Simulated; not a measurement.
# Dielectric function and optical constants of GeS

What colour and refractive index does GeS have at this level of theory?

Calculated with an electronic-structure code; DFT, PBE, plane-wave PAW, default files, scalar-relativistic, independent-particle optical response without local fields.

**1. Starting point**

The structure is orthorhombic, space group Pnma (No. 62). The conventional cell has a = 10.481 Å, b = 3.646 Å, c = 4.299 Å, α = 90.00°, β = 90.00°, γ = 90.00°. Nearest to Ge lie 3 S at 2.44 to 2.45 Å. Nearest to S lie 3 Ge at 2.44 to 2.45 Å. Farther neighbours and most contacts between anions are not listed.

**2. Ground state and bands**

The self-consistent density comes first; it also tells whether there is a gap, which decides the occupations and the need for a Drude term.

This step: DFT, PBE, plane-wave PAW, default files, scalar-relativistic, ground state.

Input file input.yaml:

```yaml
crystal:
  lattice:
    - [10.481, 0.0, 0.0]
    - [0.0, 3.646, 0.0]
    - [0.0, 0.0, 4.299]
  atoms:
    - { symbol: Ge, position: [0.8779, 0.75, 0.8723] }
    - { symbol: Ge, position: [0.6221, 0.25, 0.3723] }
    - { symbol: Ge, position: [0.3779, 0.75, 0.6277] }
    - { symbol: Ge, position: [0.1221, 0.25, 0.1277] }
    - { symbol: S, position: [0.1505, 0.75, 0.4977] }
    - { symbol: S, position: [0.3495, 0.25, 0.9977] }
    - { symbol: S, position: [0.6505, 0.75, 0.0023] }
    - { symbol: S, position: [0.8495, 0.25, 0.5023] }
kpoints:
  mp_grid: { grid: [2, 6, 5] }
  band_path:
    path:
      - [[0.0, 0.0, 0.0], [0.0, 0.5, 0.0], [0.0, 0.5, 0.5], [0.0, 0.0, 0.5], [0.0, 0.0, 0.0], [0.5, 0.0, 0.0], [0.5, 0.5, 0.0], [0.5, 0.5, 0.5], [0.5, 0.0, 0.5], [0.5, 0.0, 0.0]]
      - [[0.0, 0.0, 0.5], [0.5, 0.0, 0.5]]
      - [[0.5, 0.5, 0.0], [0.0, 0.5, 0.0]]
      - [[0.0, 0.5, 0.5], [0.5, 0.5, 0.5]]
    npoints: 5
scf:
  occupations: { method: fermi_dirac, width: 0.05 }
  n_extra_bands: 12
hamiltonian:
  xc: pbe
  pseudopotentials: { kind: paw }
output:
  forces: true
  stress: true
  populations: true
  write_bands: true
  write_density: true
  write_potential: true
  elf: true
  volumetric_format: npy
```

The run is started by

```
> dft run input.yaml --threads 4 --pin off --max-ram 8192MiB --backend cpu --events-out ev --progress --plain --runs-dir out
```

Numbers of over 12 decimals in the logs are rounded to 6 here.

Log:

```text
scf.n_extra_bands = 12 over 40 filled bands (N_el = 80.0): the run solves 52 bands
Engine: dft, x86_64-unknown-linux-gnu
Pseudopotentials: kind: paw
Pseudopotential: Ge, paw, valence charge 14, recommended cutoff 420 eV (normal), Ge.paw
Pseudopotential: S, paw, valence charge 6, recommended cutoff 420 eV (normal), S.paw
Functional definition: PBE
  parameter kappa = 0.804
  parameter beta = 0.066725
  exchange = pbe_x(kappa = kappa, mu = beta*pi^2/3)
  correlation = pbe_c(beta = beta)
Crystal: 8 atoms, lattice volume = 164.281 Å³
Basis set: ecut = 420 eV, 3225 PW (Γ), exchange–correlation on 144×50×60 points (8 copies of the dense FFT grid, shifted against one another)
Bands: 52, of which v1, the nominal top of the filled ones, is band 40 counted from 1 (39 counted from 0)
Symmetry: 8 space group operations
Space group: Pnma (ITA 62), of the structure as read, at distance tolerance 5.5e-5 Å
k-points: 24 of 60
Non-local potential: Ge, projectors of the file, l = 0: 2, l = 1: 2, l = 2: 3, l = 3: 1
Non-local potential: S, projectors of the file, l = 0: 2, l = 1: 2, l = 2: 2
PAW form: soft (Blöchl's): semilocal exchange-correlation on the pseudo side does not see the compensation charge
PAW one-centre angular grid: Ge, 590 points (default); XC on 64 Gauss nodes
PAW one-centre angular grid: S, 110 points (default); XC on 64 Gauss nodes
Initial density: superposition of atomic densities (neutral atoms: chi_scale 0, normalization atom), corrected by the library's trained network
Initial wavefunctions: pseudopotential atomic-orbital guess
Functional: x = pbe(κ = 0.804, μ = 0.219515), c = pbe(β = 0.066725)
SCF iter   1: F=—  HF=-20790.244280 eV  |F-HF|=—  |Δ(HF+E_count)|=         —  Δρ=1.81e-3  dr2=9.09e-3  ethr=1.77e-3  ⟨swp⟩=6.6  Hψ=4888  notcnv=0  defer=1
preconditioner: auto → Resta (q_TF=auto, 2.420 Å⁻¹)  ε∞=2.9  [insulator: Δε(μ)=1.106 eV  Ē_g=18.951 eV  σ=0.050 eV  W_gap=1.00  n_scr=44 (ndim 8)  ℏωp=25.9 eV  f_vac=0.000  D(μ)=0.00/eV (n_scr^D=0)  ε∞_Penn≈2.9]
SCF iter   2: F=—  HF=-20790.241138 eV  |F-HF|=—  |Δ(HF+E_count)|=   3.14e-3  Δρ=8.73e-4  dr2=1.75e-3  ethr=1.14e-5  ⟨swp⟩=2.5  Hψ=1800  notcnv=0  defer=14
SCF iter   3: F=—  HF=-20790.241331 eV  |F-HF|=—  |Δ(HF+E_count)|=   1.93e-4  Δρ=2.02e-4  dr2=7.37e-5  ethr=2.18e-6  ⟨swp⟩=2.0  Hψ=1512  notcnv=0  defer=14
SCF iter   4: F=—  HF=-20790.241661 eV  |F-HF|=—  |Δ(HF+E_count)|=   3.30e-4  Δρ=5.79e-5  dr2=4.06e-6  ethr=9.21e-8  ⟨swp⟩=2.0  Hψ=2104  notcnv=0  defer=14
SCF iter   5: F=—  HF=-20790.241660 eV  |F-HF|=—  |Δ(HF+E_count)|=   8.00e-7  Δρ=2.11e-5  dr2=6.72e-7  ethr=5.08e-9  ⟨swp⟩=2.0  Hψ=2104  notcnv=0  defer=14
SCF iter   6: F=-20790.241661 eV  HF=-20790.241661 eV  |F-HF|=4.81e-8  |Δ(HF+E_count)|=   3.53e-7  Δρ=5.98e-6  dr2=4.94e-8  ethr=1.25e-10  ⟨swp⟩=10.2  Hψ=8497  notcnv=0
SCF 1 converged in 6 iterations: F = -20790.241661 eV  dr2 = 4.94e-8
  greatest PAW one-centre occupation: 0.998 electrons in one spin orbital (limit 2), on the Ge atom at site 3 (counted from 0), in its partial waves of l = 2
NSCF: frozen V_eff on 64 k-points
SCF converged after 6 iterations
Free energy (F): -20790.241661 eV
Harris-Foulkes:  -20790.241661 eV  (|F-HF|=4.81e-8)
Internal energy: -20790.241660 eV  (E = F + TS)
E sigma→0 (E₀):  -20790.241660 eV
Entropy (-TS):   -0.000001 eV (-0.000 meV/atom)
Fermi energy:    8.137387 eV
--- Per-component energies (eV) ---
  E_band       = -599.303238
  E_kinetic    = 865.649001
  E_local      = -10258.222003  (includes V_loc(G=0)·N_el)
  E_nonlocal   = 1772.306518
  E_hartree    = 4431.908253
  E_xc         = -689.984450
  E_vxc        = -606.321166  (∫ρ·V_xc dr)
  E_paw        = -10461.823786  (= ΣΔE_a)
  E_vpaw       = -1236.534986  (= ΣTr[D̂ρ^β])
  E_aug_tail   = 0.001344  (compensation charges beyond the density's cutoff)
  E_ewald      = -6450.076537
  E_smearing   = -0.000001  (= −TS)
  E_closure    = 0.000000  (closes the sum)
  Σ components = -20790.241661   (vs F -20790.241661, Δ=0.00e0)
--- Forces (eV/Å), atoms counted from 1 ---
  atom   1  Ge     0.09110949     0.00000000     0.10474094
  atom   2  Ge    -0.09110949     0.00000000     0.10474094
  atom   3  Ge     0.09110949    -0.00000000    -0.10474094
  atom   4  Ge    -0.09110949    -0.00000000    -0.10474094
  atom   5  S     -0.04287190     0.00000000     0.09993742
  atom   6  S      0.04287190     0.00000000     0.09993742
  atom   7  S     -0.04287190    -0.00000000    -0.09993742
  atom   8  S      0.04287190    -0.00000000    -0.09993742
  max |Σ_I F_I| component: 5.55e-17 eV/Å
--- Stress (GPa, compression-positive) ---
        2.334758       0.000000       0.000000
        0.000000       2.677495      -0.000000
        0.000000      -0.000000       2.498646
  P = ⅓ Tr σ = 2.5036 GPa (25.036 kbar)
--- Band table (eV; the first three rows and the last of 24) ---
  k-point 0: bands = [... 36 lower, 5.9019, 6.7195, 6.7276, 7.5682, 8.6945, 10.1432, 10.3490, 10.6185, ... 8 higher]
  k-point 1: bands = [... 36 lower, 6.1175, 6.1869, 7.2985, 7.4057, 8.9213, 9.7517, 10.2818, 10.3880, ... 8 higher]
  k-point 2: bands = [... 36 lower, 6.1544, 7.1509, 7.2439, 7.4476, 9.0503, 9.7395, 9.8315, 9.8562, ... 8 higher]
  k-point 23: bands = [... 36 lower, 6.1080, 6.1080, 6.1080, 6.1080, 10.4777, 10.4777, 10.4777, 10.4777, ... 8 higher]
--- Löwdin populations: 8 sites ---
  site symbol       q [e]
     0     Ge     13.7588
     1     Ge     13.7588
     2     Ge     13.7588
     3     Ge     13.7588
     4      S      6.1671
     5      S      6.1671
     6      S      6.1671
     7      S      6.1671
  spilling = 0.003703 (of n_electrons = 80.000000)
```

Run time: 4.8 s. Hardware: 4 threads of Intel Xeon Platinum 8488C (Sapphire Rapids), shared host; peak memory 0.81 GiB.

This step gave:

| Item | Value |
| --- | --- |
| free energy | -20790.2417 eV |
| Fermi energy | 8.137 eV |
| gap by band count | 1.126 eV |
| electrons | 80 |
| symmetry operations | 8 |
| pressure | 2.504 GPa |
| volume | 164.3 Å³ |
| gap on the path | 1.123 eV |
| least direct gap on the path | 1.126 eV |

There is a gap, 1.12 eV on the path, so no carriers' term is needed. The cell is left with a pressure of 2.5 GPa and forces up to 0.14 eV/Å, as it stands unrelaxed at this level.

Electronic bands along the path, in eV, zero at the Fermi level; v1 is the highest filled band, c1 the lowest empty one:

```csv
point,v4,v3,v2,v1,c1,c2,c3,c4
Γ,-2.23,-1.42,-1.41,-0.57,0.56,2.01,2.21,2.48
0.40 of the way,-2.47,-1.36,-0.98,-0.92,0.87,1.41,2.14,2.57
X,-2.02,-2.02,-1.68,-1.68,0.99,0.99,1.02,1.02
0.60 of the way,-2.79,-2.79,-1.57,-1.57,1.48,1.48,2.94,2.94
S,-2.74,-2.74,-1.95,-1.95,2.59,2.59,2.76,2.76
0.40 of the way,-2.45,-2.45,-1.42,-1.42,1.66,1.66,3.31,3.31
Y,-1.52,-1.52,-0.75,-0.75,1.16,1.16,2.04,2.04
0.40 of the way,-2.22,-1.25,-0.92,-0.57,1.11,1.17,1.65,2.12
Γ,-2.23,-1.42,-1.41,-0.57,0.56,2.01,2.21,2.48
0.60 of the way,-2.33,-2.16,-1.19,-0.70,1.39,1.88,2.01,2.33
Z,-2.47,-2.47,-0.93,-0.93,1.84,1.84,2.05,2.05
0.40 of the way,-2.34,-2.34,-0.90,-0.90,1.60,1.60,2.64,2.64
U,-2.05,-2.05,-2.05,-2.05,1.27,1.27,1.27,1.27
0.40 of the way,-2.07,-2.07,-2.07,-2.07,1.78,1.78,1.78,1.78
R,-2.00,-2.00,-2.00,-2.00,2.27,2.27,2.27,2.27
0.40 of the way,-2.21,-2.21,-1.88,-1.88,2.37,2.37,3.12,3.12
T,-1.30,-1.30,-0.78,-0.78,1.14,1.14,1.90,1.90
0.40 of the way,-1.79,-1.79,-0.97,-0.97,1.48,1.48,2.10,2.10
Z,-2.47,-2.47,-0.93,-0.93,1.84,1.84,2.05,2.05
jump to Y,-1.52,-1.52,-0.75,-0.75,1.16,1.16,2.04,2.04
0.40 of the way,-1.41,-1.41,-0.76,-0.76,1.15,1.15,1.97,1.97
T,-1.30,-1.30,-0.78,-0.78,1.14,1.14,1.90,1.90
jump to U,-2.05,-2.05,-2.05,-2.05,1.27,1.27,1.27,1.27
0.40 of the way,-2.06,-2.06,-1.92,-1.92,1.15,1.15,1.19,1.19
X,-2.02,-2.02,-1.68,-1.68,0.99,0.99,1.02,1.02
jump to S,-2.74,-2.74,-1.95,-1.95,2.59,2.59,2.76,2.76
```

Electrostatic potential energy in the ac plane at fractional y = 0.250, with atoms of Ge and S within 0.2 Å of it. With pseudopotentials it is smooth inside the atoms' cores, unlike the true potential.

Ten even steps from '_' (-32 eV) to '@' (12 eV), each cell a mean:
```
@@%%**++++##%%%%--__..__++%%@@@@@@@@@@@@@@@@@@@@@@@@@@@@@@
@@@@@@%%%%@@@@@@##--::==##@@@@@@@@@@@@@@@@@@@@@@@@@@@@@@@@
@@@@@@@@@@@@@@@@@@%%%%%%@@@@@@@@@@@@@@@@@@@@@@@@%%%%@@@@@@
@@@@@@@@@@@@@@@@@@@@@@@@@@@@@@@@@@@@%%@@@@@@%%++::--**%%@@
@@@@@@@@@@@@@@@@@@@@@@@@@@@@@@@@##++++**%%%%**....__::##@@
@@@@@@@@@@@@@@@@@@@@@@@@@@@@@@%%==..__::++%%**__::....##@@
@@@@%%##%%%%@@@@@@@@@@@@@@@@@@##::______==####--____==%%@@
@@##++----**%%@@@@@@@@@@@@@@@@##--____..==%%%%%%**##%%@@@@
%%++..____::##%%%%##**##@@@@@@%%**----==##@@@@@@@@@@@@@@@@
%%==..____..**%%++..__..**@@@@@@%%%%##%%@@@@@@@@@@@@@@@@@@
@@**::__..--####::__::__==%%@@@@@@@@@@@@@@@@@@@@@@@@@@@@@@
```
Atoms in or near the plane, at fractional coordinates: Ge at (0.62, 0.37), Ge at (0.12, 0.13), S at (0.35, 0.00), S at (0.85, 0.50).

ELF in the ac plane at fractional y = 0.250, with atoms of Ge and S within 0.2 Å of it. It is the smooth field of the valence electrons, not physical close to the nuclei.

Ten even steps from '0' (0.02) to '9' (0.90), each cell a mean:
```
57755448852697200000000000001
15664226888874100000001233100
00110002577641001110014777530
00000000133210036653247888862
00000000000000277654468723885
10011100000001476212469712896
01222210001001464000358978994
23332211356631254101236899962
45200235799984123322212466421
65200247987997212222100011002
76411358930598300111000000002
```
Atoms in or near the plane, at fractional coordinates: Ge at (0.62, 0.37), Ge at (0.12, 0.13), S at (0.35, 0.00), S at (0.85, 0.50).

(Part 1 of 2 ends here.)

[Logs are printed without paths, hosts, clocks, repeated set-up lines and the standing remarks that a program may print on its own settings, such as how far it seeks lower states.]

[Hosts, paths, dates, database ids (printed as entryN), source tags and the programs' standing remarks are cut or masked in the printed files.]
